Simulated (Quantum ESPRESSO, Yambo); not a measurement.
Planning a run of Yambo 5.3.0 on GaP (P6_3mc). The input:

```
optics
bss
bse
em1s
dipoles
rim_cut
RandQpts= 1000000
RandGvec= 1 RL
Chimod= "HARTREE"
BSKmod= "SEX"
BSEmod= "resonant"
BSSmod= "d"
BSENGexx= 20 Ry
BSENGBlk= 4 Ry
% BSEQptR
 1 | 1 |
%
% BSEBands
 21 | 30 |
%
% BEnRange
 0 | 4 | eV
%
% BDmRange
 0.1 | 0.1 | eV
%
BEnSteps= 81
% BLongDir
 1 | 0 | 0 |
%
% BndsRnXs
 9 | 44 |
%
NGsBlkXs= 4 Ry
% LongDrXs
 1 | 1 | 1 |
%
% KfnQP_E
 1.031 | 1.0 | 1.0 |
%
WRbsWF
FFTGvecs= 47 Ry
```

```sh
OMP_NUM_THREADS=1 mpirun -n 4 yambo -F bse3.in -J bse3 -C bse3 > bse3.log
```

The stored states that it reads are on a 6×6×4 mesh. It takes space group P6_3mc (No. 186, hexagonal). Conventional cell: a = 3.842 Å, b = 3.842 Å, c = 6.333 Å, α = 90.00°, β = 90.00°, γ = 120.00°. Nearest to Ga lie 4 P at 2.36 to 2.37 Å. Nearest to P lie 4 Ga at 2.36 to 2.37 Å. Farther neighbours are not listed.

**Question.** Estimate wall time and host memory on 4 MPI ranks of Arm Neoverse V1, shared host.

It took 2.9 min; on shared hardware allow 88 s to 5.9 min. Peak host memory was 2.1 GiB.

The kernel grows as the square of the matrix size, and full diagonalisation as its cube.

[Paths, hosts, dates, memory and timing lines, banners, echoed tables and standing remarks are left out of the program output.]

[Logs are printed without paths, hosts, clocks, repeated set-up lines and the standing remarks that a program may print on its own settings, such as how far it seeks lower states.]

[Runs of the session that timed out or met a known fault of the program may be left out.]

[Hosts, paths, dates, database ids (printed as entryN), source tags and the programs' standing remarks are cut or masked in the printed files.]

[This study's Quantum ESPRESSO runs used version 7.5.]
